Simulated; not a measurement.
# The vacancy V_N in GaN (F-43m) at charge −1

One charge state (−1) of a vacancy in GaN (F-43m), run in a cell of 54 host atoms with 1 N taken out.

Main program and level: unnamed code; plane-wave PAW DFT, r2SCAN; relaxation and single points of a defect supercell at fixed charge in a uniform background.

### 1. Set-up

The cell holds 53 atoms: 27 Ga and 26 N. Cell: a = 9.685 Å, b = 9.685 Å, c = 9.685 Å, α = 60.0°, β = 60.0°, γ = 60.0°. It derives from GaN (space group F-43m). Nearest the centre at fractional (0.417, 0.417, 0.417): Ga28 at 1.98 Å, Ga32 at 1.98 Å, Ga44 at 1.98 Å, Ga27 at 1.98 Å, N45 at 3.23 Å, N33 at 3.23 Å, N16 at 3.23 Å, N39 at 3.23 Å. The cell carries charge −1.

Structure file:

```xyz
53
Lattice="0.0000 6.8485 6.8485 6.8485 0.0000 6.8485 6.8485 6.8485 0.0000" Properties=species:S:1:pos:R:3 pbc="T T T"
Ga    0.0000    0.0000    0.0000
N     1.1414    1.1414    1.1414
Ga    2.2828    2.2828    0.0000
N     3.4243    3.4243    1.1414
Ga    4.5657    4.5657    0.0000
N     5.7071    5.7071    1.1414
Ga    2.2828    0.0000    2.2828
N     3.4243    1.1414    3.4243
Ga    4.5657    2.2828    2.2828
N     5.7071    3.4243    3.4243
Ga    6.8485    4.5657    2.2828
N     7.9899    5.7071    3.4243
Ga    4.5657    0.0000    4.5657
N     5.7071    1.1414    5.7071
Ga    6.8485    2.2828    4.5657
N     7.9899    3.4243    5.7071
Ga    9.1313    4.5657    4.5657
N    10.2728    5.7071    5.7071
Ga    0.0000    2.2828    2.2828
N     1.1414    3.4243    3.4243
Ga    2.2828    4.5657    2.2828
N     3.4243    5.7071    3.4243
Ga    4.5657    6.8485    2.2828
N     5.7071    7.9899    3.4243
Ga    2.2828    2.2828    4.5657
N     3.4243    3.4243    5.7071
Ga    4.5657    4.5657    4.5657
Ga    6.8485    6.8485    4.5657
N     7.9899    7.9899    5.7071
Ga    4.5657    2.2828    6.8485
N     5.7071    3.4243    7.9899
Ga    6.8485    4.5657    6.8485
N     7.9899    5.7071    7.9899
Ga    9.1313    6.8485    6.8485
N    10.2728    7.9899    7.9899
Ga    0.0000    4.5657    4.5657
N     1.1414    5.7071    5.7071
Ga    2.2828    6.8485    4.5657
N     3.4243    7.9899    5.7071
Ga    4.5657    9.1313    4.5657
N     5.7071   10.2728    5.7071
Ga    2.2828    4.5657    6.8485
N     3.4243    5.7071    7.9899
Ga    4.5657    6.8485    6.8485
N     5.7071    7.9899    7.9899
Ga    6.8485    9.1313    6.8485
N     7.9899   10.2728    7.9899
Ga    4.5657    4.5657    9.1313
N     5.7071    5.7071   10.2728
Ga    6.8485    6.8485    9.1313
N     7.9899    7.9899   10.2728
Ga    9.1313    9.1313    9.1313
N    10.2728   10.2728   10.2728
```

Screening for the image-charge correction: ε∞ = 6.00, ε0 = 10.56, computed on the host (DFPT, PBEsol, on the r2SCAN cell), and a cell off the functional's own equilibrium shifts the ionic part.

The relaxed host is scaled by +1.5 % along all axes; the dielectric constants are those of the unstrained host.

The cell's shortest repeat is 9.7 Å.

### 2. Geometry, r2SCAN

Each atom starts 0.05 Å or so off its site in a random direction: a symmetric start keeps its symmetry, and would miss off-centre moves and Jahn–Teller distortions. Forces are taken on a 2×2×2 shifted mesh. The cell holds 1 electron more than the neutral one, with a uniform background that keeps it neutral on the whole.

Input file qm1.relax/input.yaml:

```yaml
crystal:
  lattice:
    - [0.0, 2.2828334, 2.2828334]
    - [2.2828334, 0.0, 2.2828334]
    - [2.2828334, 2.2828334, 0.0]
  atoms:
    - { symbol: Ga, position: [0.0, 0.0, 0.0] }
    - { symbol: "N", position: [0.25, 0.25, 0.25] }
  supercell: [3, 3, 3]
  defects: [{ vacancy: 27 }]
total_charge: -1
basis:
  ecutwfc: 500
  xc_grid: 2
hamiltonian:
  xc: r2scan
  pseudopotentials: { kind: paw, paw: { folder: soft_1 } }
kpoints:
  mp_grid: { grid: [2, 2, 2], shift: [0.5, 0.5, 0.5] }
scf:
  occupations: { method: fixed }
  max_iter: 60
output:
  forces: true
  charged_corrections: { epsilon: 6.0, static_epsilon: 10.56 }
relax:
  f_tol: 0.02
  max_steps: 80
  random_displacement: { amplitude: 0.05, seed: 332 }
checkpoint:
  write: "../qm1.relax.run"
  compress: false
  write_wavefunctions: true
  write_every: 100000
```

Command:

```bash
dft run input.yaml --threads 4 --pin off --max-ram 15073MiB --backend cpu --events-out ev --progress --plain --runs-dir out
```

Numbers of over 12 decimals in the logs are rounded to 6 here.

The log of the run:

```text
[... repeated set-up lines and file paths are left out, and long positions are rounded to six places ...]
Engine: dft, aarch64-unknown-linux-gnu
Pseudopotentials: kind: paw
Pseudopotential: Ga, paw, valence charge 13, recommended cutoff 500 eV (meta_gga), soft_1/Ga.paw
Pseudopotential: N, paw, valence charge 5, recommended cutoff 500 eV (meta_gga), soft_1/N.paw
Functional definition: r2SCAN
  parameter k0 = 0.174
  parameter k1 = 0.065
  parameter a1 = 4.9479
  exchange = r2scan_x(k0 = k0, k1 = k1, a1 = a1)
  correlation = r2scan_c
Crystal: 53 atoms, lattice volume = 642.416 Å³
Basis set: ecut = 500 eV, 16361 PW (Γ), exchange–correlation on 144×144×144 points (8 copies of the dense FFT grid, shifted against one another)
Bands: 294, of which v1, the nominal top of the filled ones, is band 241 counted from 1 (240 counted from 0)
Symmetry: 1 space group operations
k-points: 4 of 8 (time reversal used)
Non-local potential: Ga, projectors of the file, l = 0: 2, l = 1: 2, l = 2: 3, l = 3: 1
Non-local potential: N, projectors of the file, l = 0: 2, l = 1: 2, l = 2: 1
PAW form: soft (Blöchl's): semilocal exchange-correlation on the pseudo side does not see the compensation charge
PAW frozen core: Ga, regenerated for the run's functional (the file was generated under x = pbe(κ = 0.804, μ = 0.219515), c = pbe(β = 0.066725))
PAW frozen core: N, regenerated for the run's functional (the file was generated under x = pbe(κ = 0.804, μ = 0.219515), c = pbe(β = 0.066725))
PAW one-centre angular grid: Ga, 590 points (default); XC on 160 Gauss nodes
PAW one-centre angular grid: N, 302 points (default); XC on 160 Gauss nodes
Initial density: superposition of atomic densities (chi_scale 0.1, normalization cell, long waves kept (reshape's long-wave potential 0.22 eV rms))
Initial wavefunctions: pseudopotential atomic-orbital guess
Functional: x = r2scan, c = r2scan; τ floored in thin density (d = 2e-4 eV/Å³)
SCF iter   1: F=—  HF=-112369.231790 eV  |F-HF|=—  |Δ(HF+E_count)|=         —  Δρ=1.00e-1  dr2=5.54e1  dr2_τ=6.47e0  ethr=3.10e-3  ⟨swp⟩=4.0  Hψ=3088  notcnv=0  defer=192
preconditioner: auto → Resta (q_TF=auto, 2.601 Å⁻¹)  ε∞=4.5  [insulator: Δε(μ)=0.361 eV  Ē_g=17.230 eV  n_scr=180 (ndim 8)  ℏωp=32.2 eV  f_vac=0.000  ε∞_Penn≈4.5]
SCF iter   2: F=—  HF=-112359.046209 eV  |F-HF|=—  |Δ(HF+E_count)|=    1.02e1  Δρ=4.67e-2  dr2=7.97e0  dr2_τ=8.96e-1  ethr=3.10e-3  ⟨swp⟩=2.0  Hψ=2274  notcnv=0  defer=196
SCF iter   3: F=—  HF=-112360.085304 eV  |F-HF|=—  |Δ(HF+E_count)|=    1.04e0  Δρ=1.66e-2  dr2=1.37e0  dr2_τ=1.01e-1  ethr=1.65e-3  ⟨swp⟩=2.0  Hψ=998  notcnv=0  defer=203
SCF iter   4: F=—  HF=-112360.054479 eV  |F-HF|=—  |Δ(HF+E_count)|=   3.08e-2  Δρ=2.94e-3  dr2=5.06e-2  dr2_τ=2.77e-3  ethr=2.84e-4  ⟨swp⟩=2.0  Hψ=1413  notcnv=0  defer=204
SCF iter   5: F=—  HF=-112360.077913 eV  |F-HF|=—  |Δ(HF+E_count)|=   2.34e-2  Δρ=2.25e-3  dr2=1.78e-2  dr2_τ=6.15e-4  ethr=1.05e-5  ⟨swp⟩=2.5  Hψ=1957  notcnv=0  defer=204
SCF iter   6: F=—  HF=-112360.070902 eV  |F-HF|=—  |Δ(HF+E_count)|=   7.01e-3  Δρ=2.86e-4  dr2=5.92e-4  dr2_τ=1.81e-5  ethr=3.69e-6  ⟨swp⟩=2.0  Hψ=1958  notcnv=0  defer=204
SCF iter   7: F=—  HF=-112360.071003 eV  |F-HF|=—  |Δ(HF+E_count)|=   1.01e-4  Δρ=1.09e-4  dr2=6.39e-5  dr2_τ=8.31e-6  ethr=1.23e-7  ⟨swp⟩=2.0  Hψ=1995  notcnv=0  defer=197
SCF iter   8: F=—  HF=-112360.071038 eV  |F-HF|=—  |Δ(HF+E_count)|=   3.51e-5  Δρ=5.91e-5  dr2=1.98e-5  dr2_τ=2.65e-6  ethr=2.07e-9  ⟨swp⟩=4.0  Hψ=3980  notcnv=0
SCF iter   9: F=-112360.071041 eV  HF=-112360.071041 eV  |F-HF|=1.45e-7  |Δ(HF+E_count)|=   2.80e-6  Δρ=1.41e-5  dr2=1.36e-6  dr2_τ=6.15e-8  ethr=2.07e-9  ⟨swp⟩=4.0  Hψ=3379  notcnv=0
SCF 1 converged in 9 iterations: F = -112360.071041 eV  dr2 = 1.36e-6
  greatest PAW one-centre occupation: 0.994 electrons in one spin orbital (limit 2), on the Ga atom at site 20 (counted from 0), in its partial waves of l = 2
relax step   1: F+E_penalty+E_count = -112360.07104107 eV  Δ(F+E_penalty+E_count) = +0.000e0 eV  max|allowed force component| = 1.059e0 eV/Å  Δτ_max = 0.0000 Å  (9 SCF iters, dr2 threshold 1.00e-5 eV, accepted)
[... the SCF cycles and remarks between the steps are left out from here to the last step ...]
relax step   2: F+E_penalty+E_count = -112360.87143874 eV  Δ(F+E_penalty+E_count) = -8.004e-1 eV  max|allowed force component| = 6.637e-1 eV/Å  Δτ_max = 0.0967 Å  (6 SCF iters, dr2 threshold 7.00e-5 eV, accepted)
relax step   3: F+E_penalty+E_count = -112361.13764743 eV  Δ(F+E_penalty+E_count) = -2.662e-1 eV  max|allowed force component| = 9.490e-2 eV/Å  Δτ_max = 0.0375 Å  (6 SCF iters, dr2 threshold 2.75e-5 eV, accepted)
relax step   4: F+E_penalty+E_count = -112361.13958960 eV  Δ(F+E_penalty+E_count) = -1.942e-3 eV  max|allowed force component| = 2.561e-2 eV/Å  Δτ_max = 0.0099 Å  (6 SCF iters, dr2 threshold 5.63e-7 eV, accepted)
SCF iter   1: F=—  HF=-112361.139536 eV  |F-HF|=—  |Δ(HF+E_count)|=         —  Δρ=3.26e-4  dr2=4.40e-4  dr2_τ=4.31e-4  ethr=5.51e-7  ⟨swp⟩=4.0  Hψ=2680  notcnv=0  defer=204
SCF iter   2: F=—  HF=-112361.139840 eV  |F-HF|=—  |Δ(HF+E_count)|=   3.05e-4  Δρ=1.61e-4  dr2=5.66e-5  dr2_τ=1.57e-6  ethr=9.13e-8  ⟨swp⟩=2.0  Hψ=1962  notcnv=0  defer=194
SCF iter   3: F=—  HF=-112361.139832 eV  |F-HF|=—  |Δ(HF+E_count)|=   8.56e-6  Δρ=4.62e-5  dr2=9.12e-6  dr2_τ=6.14e-7  ethr=1.17e-8  ⟨swp⟩=2.0  Hψ=1858  notcnv=0  defer=190
SCF iter   4: F=—  HF=-112361.139835 eV  |F-HF|=—  |Δ(HF+E_count)|=   3.59e-6  Δρ=1.49e-5  dr2=1.50e-6  dr2_τ=1.31e-7  ethr=1.89e-9  ⟨swp⟩=2.0  Hψ=1894  notcnv=0  defer=190
SCF iter   5: F=—  HF=-112361.139836 eV  |F-HF|=—  |Δ(HF+E_count)|=   3.52e-7  Δρ=6.71e-6  dr2=2.78e-7  dr2_τ=1.46e-8  ethr=3.12e-10  ⟨swp⟩=2.0  Hψ=1948  notcnv=0  defer=190
SCF iter   6: F=-112361.139836 eV  HF=-112361.139836 eV  |F-HF|=1.66e-8  |Δ(HF+E_count)|=   1.78e-8  Δρ=1.91e-6  dr2=2.55e-8  dr2_τ=2.06e-9  ethr=2.07e-11  ⟨swp⟩=4.0  Hψ=3912  notcnv=0
SCF 5 converged in 6 iterations: F = -112361.139836 eV  dr2 = 2.55e-8
relax step   5: F+E_penalty+E_count = -112361.13983570 eV  Δ(F+E_penalty+E_count) = -2.461e-4 eV  max|allowed force component| = 1.491e-2 eV/Å  Δτ_max = 0.0047 Å  (6 SCF iters, accepted)
NSCF: frozen V_eff on 4 k-points
the band table was solved once a step of the walk had ended and its energy, with any forces and stress, was formed, with the checks that follow a solve (4701 applications of the Hamiltonian). They found nothing against the state; [...]
iter 1 solved again at ethr=5.31e-12 eV; its pass at ethr=3.10e-3 eV (dr2=2.56e-8 eV) is discarded
SCF iter   1: F=—  HF=-112361.139836 eV  |F-HF|=—  |Δ(HF+E_count)|=         —  Δρ=1.91e-6  dr2=2.55e-8  dr2_τ=2.06e-9  ethr=5.31e-12  ⟨swp⟩=2.0  Hψ=4240  notcnv=0
SCF iter   2: F=-112361.139836 eV  HF=-112361.139836 eV  |F-HF|=3.35e-9  |Δ(HF+E_count)|=   1.51e-9  Δρ=9.37e-7  dr2=6.53e-9  dr2_τ=3.39e-10  ethr=5.29e-12  ⟨swp⟩=4.0  Hψ=3180  notcnv=0
SCF 6 converged in 2 iterations: F = -112361.139836 eV  dr2 = 6.53e-9
NSCF: frozen V_eff on 4 k-points
the band table was solved once a step of the walk had ended and its energy, with any forces and stress, was formed, with the checks that follow a solve (3559 applications of the Hamiltonian). They found nothing against the state; [...]
SCF converged after 2 iterations
Free energy (F): -112361.139836 eV
Harris-Foulkes:  -112361.139836 eV  (|F-HF|=3.35e-9)
Internal energy: -112361.139836 eV  (E = F + TS)
E sigma→0 (E₀):  -112361.139836 eV
Fermi energy:    11.211801 eV
--- Per-component energies (eV) ---
  E_band       = -759.651388
  E_kinetic    = 6326.095666
  E_local      = -39147.257397  (includes V_loc(G=0)·N_el)
  E_nonlocal   = -1478.134880
  E_hartree    = 24587.564284
  E_xc         = -3061.948746
  E_vxc        = -3689.010341  (∫ρ·V_xc dr)
  E_paw        = -57666.289442  (= ΣΔE_a)
  E_vpaw       = -12148.868995  (= ΣTr[D̂ρ^β])
  E_aug_tail   = -0.000049  (compensation charges beyond the density's cutoff)
  E_vtau       = 202.395840  (kinetic-family band-sum trace: ∫τ·v_τ [+ j·A + Jᵃ·Aᵃ] dr)
  E_ewald      = -41902.767823
  E_core_change = -18.401449  (= ΣΔE_core)
  E_smearing   = -0.000000  (= −TS)
  E_closure    = 0.000000  (closes the sum)
  E_deformation_potential = -17.126226  (in the stress; not in F)
  Σ components = -112361.139836   (vs F -112361.139836, Δ=0.00e0)
--- Forces (eV/Å), atoms counted from 1 ---
  atom   1  Ga     0.00188749     0.00080662     0.00111644
  atom   2  N     -0.00322701     0.00023229    -0.00134482
  [... 7 atoms left out ...]
  atom  10  N     -0.00092049    -0.00833788    -0.00772282
  [... 1 atom left out ...]
  atom  12  N     -0.00108576    -0.00161104     0.00597640
  [... 3 atoms left out ...]
  atom  16  N     -0.00257337     0.00719644    -0.00074938
  [... 7 atoms left out ...]
  atom  24  N      0.00286248     0.00328368    -0.00538145
  [... 2 atoms left out ...]
  atom  27  Ga     0.01490356     0.00126870     0.00087449
  atom  28  Ga    -0.00839285     0.00267899    -0.00699225
  atom  29  N      0.00230147    -0.00482927     0.00143020
  [... 1 atom left out ...]
  atom  31  N      0.00290632     0.00087856     0.00157896
  atom  32  Ga    -0.00541350    -0.00890005     0.00598694
  [... 11 atoms left out ...]
  atom  44  Ga     0.00672607     0.00100702     0.00213102
  [... 9 atoms left out ...]
  max |Σ_I F_I| component: 3.42e-3 eV/Å
--- Charged-cell corrections in eV (Makov–Payne, q = -1.000 e, ε = 10.560) ---
  F (periodic)     = -112361.139836  (uncorrected; the corrections below are reported, never added to it)
  E_corr1          = +0.228223  (monopole, q²α_M/2εL)
  F Makov-Payne    = -112360.911613  (F + E_corr1; no measured alignment; for a localised charge, not one spread in a band: unchecked)
  no potential alignment in this run, which stands beside a crystal: run the host's input off dft write-host-input, and read the two finished runs by dft place-levels (neither reads a slab, a wire or a sheet, whose cell leaves a vacuum)
--- Band table (eV) ---
  k-point 0: bands = ["-7.6528", "-7.2416", "-7.0871", "-7.0838", [... 286 left out ...] "17.6751", "17.8891", "18.2529", "18.3561"]
  k-point 1: bands = ["-7.4914", "-7.3470", "-7.2248", "-7.1430", [... 286 left out ...] "17.3878", "17.8790", "17.9146", "18.0228"]
  [... further k-points left out ...]
--- Relaxed structure (5 steps of the walk, 5 accepted, 0 SCFs on fresh bases) ---
  F+E_penalty+E_count = -112361.13983570 eV   max|allowed force component| = 1.491e-2 eV/Å
  atoms:
    - { symbol: Ga, position: [0.000589, 0.000438, 1.9051730381966568e-5] }
    - { symbol: N, position: [0.083902, 0.083866, 0.083452] }
    [... 7 atoms left out ...]
    - { symbol: N, position: [0.085524, 0.416938, 0.416538] }
    [... 1 atom left out ...]
    - { symbol: N, position: [0.081270, 0.417443, 0.751429] }
    [... 3 atoms left out ...]
    - { symbol: N, position: [0.081292, 0.751826, 0.417029] }
    [... 7 atoms left out ...]
    - { symbol: N, position: [0.416993, 0.082568, 0.750890] }
    [... 2 atoms left out ...]
    - { symbol: Ga, position: [0.339073, 0.336135, 0.335830] }
    - { symbol: Ga, position: [0.334293, 0.336361, 0.657810] }
    - { symbol: N, position: [0.416622, 0.416633, 0.749577] }
    [... 1 atom left out ...]
    - { symbol: N, position: [0.416980, 0.751320, 0.082125] }
    - { symbol: Ga, position: [0.334379, 0.658091, 0.335986] }
    [... 11 atoms left out ...]
    - { symbol: Ga, position: [0.658092, 0.334157, 0.333702] }
    [... 9 atoms left out ...]
```

Wall time 4.3 min (4 threads of Arm Neoverse V2, shared host); peak memory 5.3 GiB; 17 min of CPU time.

Relaxation path:

| step | energy less that of the first step (eV) | largest force component (eV/Å) |
| --- | --- | --- |
| 1 | 0.0000 | 1.0585 |
| 2 | -0.8004 | 0.6637 |
| 3 | -1.0666 | 0.0949 |
| 4 | -1.0685 | 0.0256 |
| 5 | -1.0688 | 0.0149 |

The atoms that moved most (Å, from the sites as typed, ahead of the random displacement, the mean shift of all atoms taken out):

| atom | dx | dy | dz | length |
| --- | --- | --- | --- | --- |
| Ga27 | 0.037 | 0.056 | 0.056 | 0.087 |
| Ga44 | 0.009 | -0.056 | -0.056 | 0.080 |
| Ga32 | -0.040 | 0.025 | -0.054 | 0.072 |
| Ga28 | -0.039 | -0.054 | 0.024 | 0.071 |
| N12 | 0.016 | -0.004 | -0.012 | 0.020 |
| N16 | 0.016 | -0.012 | -0.004 | 0.020 |
| N10 | 0.002 | 0.014 | 0.014 | 0.020 |
| N43 | -0.012 | -0.005 | 0.014 | 0.019 |

The largest force component ends at 0.0149 eV/Å, within the tolerance of 0.02 eV/Å. The energy fell by 1.07 eV, counted from the randomly displaced start.

Neighbours of the ideal centre at the end:

| atom | distance (Å) |
| --- | --- |
| Ga27 | 1.890 |
| Ga28 | 1.907 |
| Ga32 | 1.909 |
| Ga44 | 1.910 |
| N10 | 3.207 |
| N45 | 3.216 |
| N22 | 3.219 |
| N26 | 3.220 |
| N29 | 3.224 |
| N33 | 3.226 |
| N24 | 3.236 |
| N31 | 3.241 |
| N12 | 3.245 |
| N39 | 3.247 |
| N16 | 3.247 |
| N43 | 3.249 |

[end of part 1 of 2]

[Logs are printed without paths, hosts, clocks, repeated set-up lines and the standing remarks that a program may print on its own settings, such as how far it seeks lower states.]

[Hosts, paths, dates, database ids (printed as entryN), source tags and the programs' standing remarks are cut or masked in the printed files.]

[A defect's name tells the site on which it was built; relaxed atoms can leave that site.]

[For some hosts the program warned that the k-mesh of the response run may be too coarse for force constants and the static dielectric constant; such warnings are not shown here.]
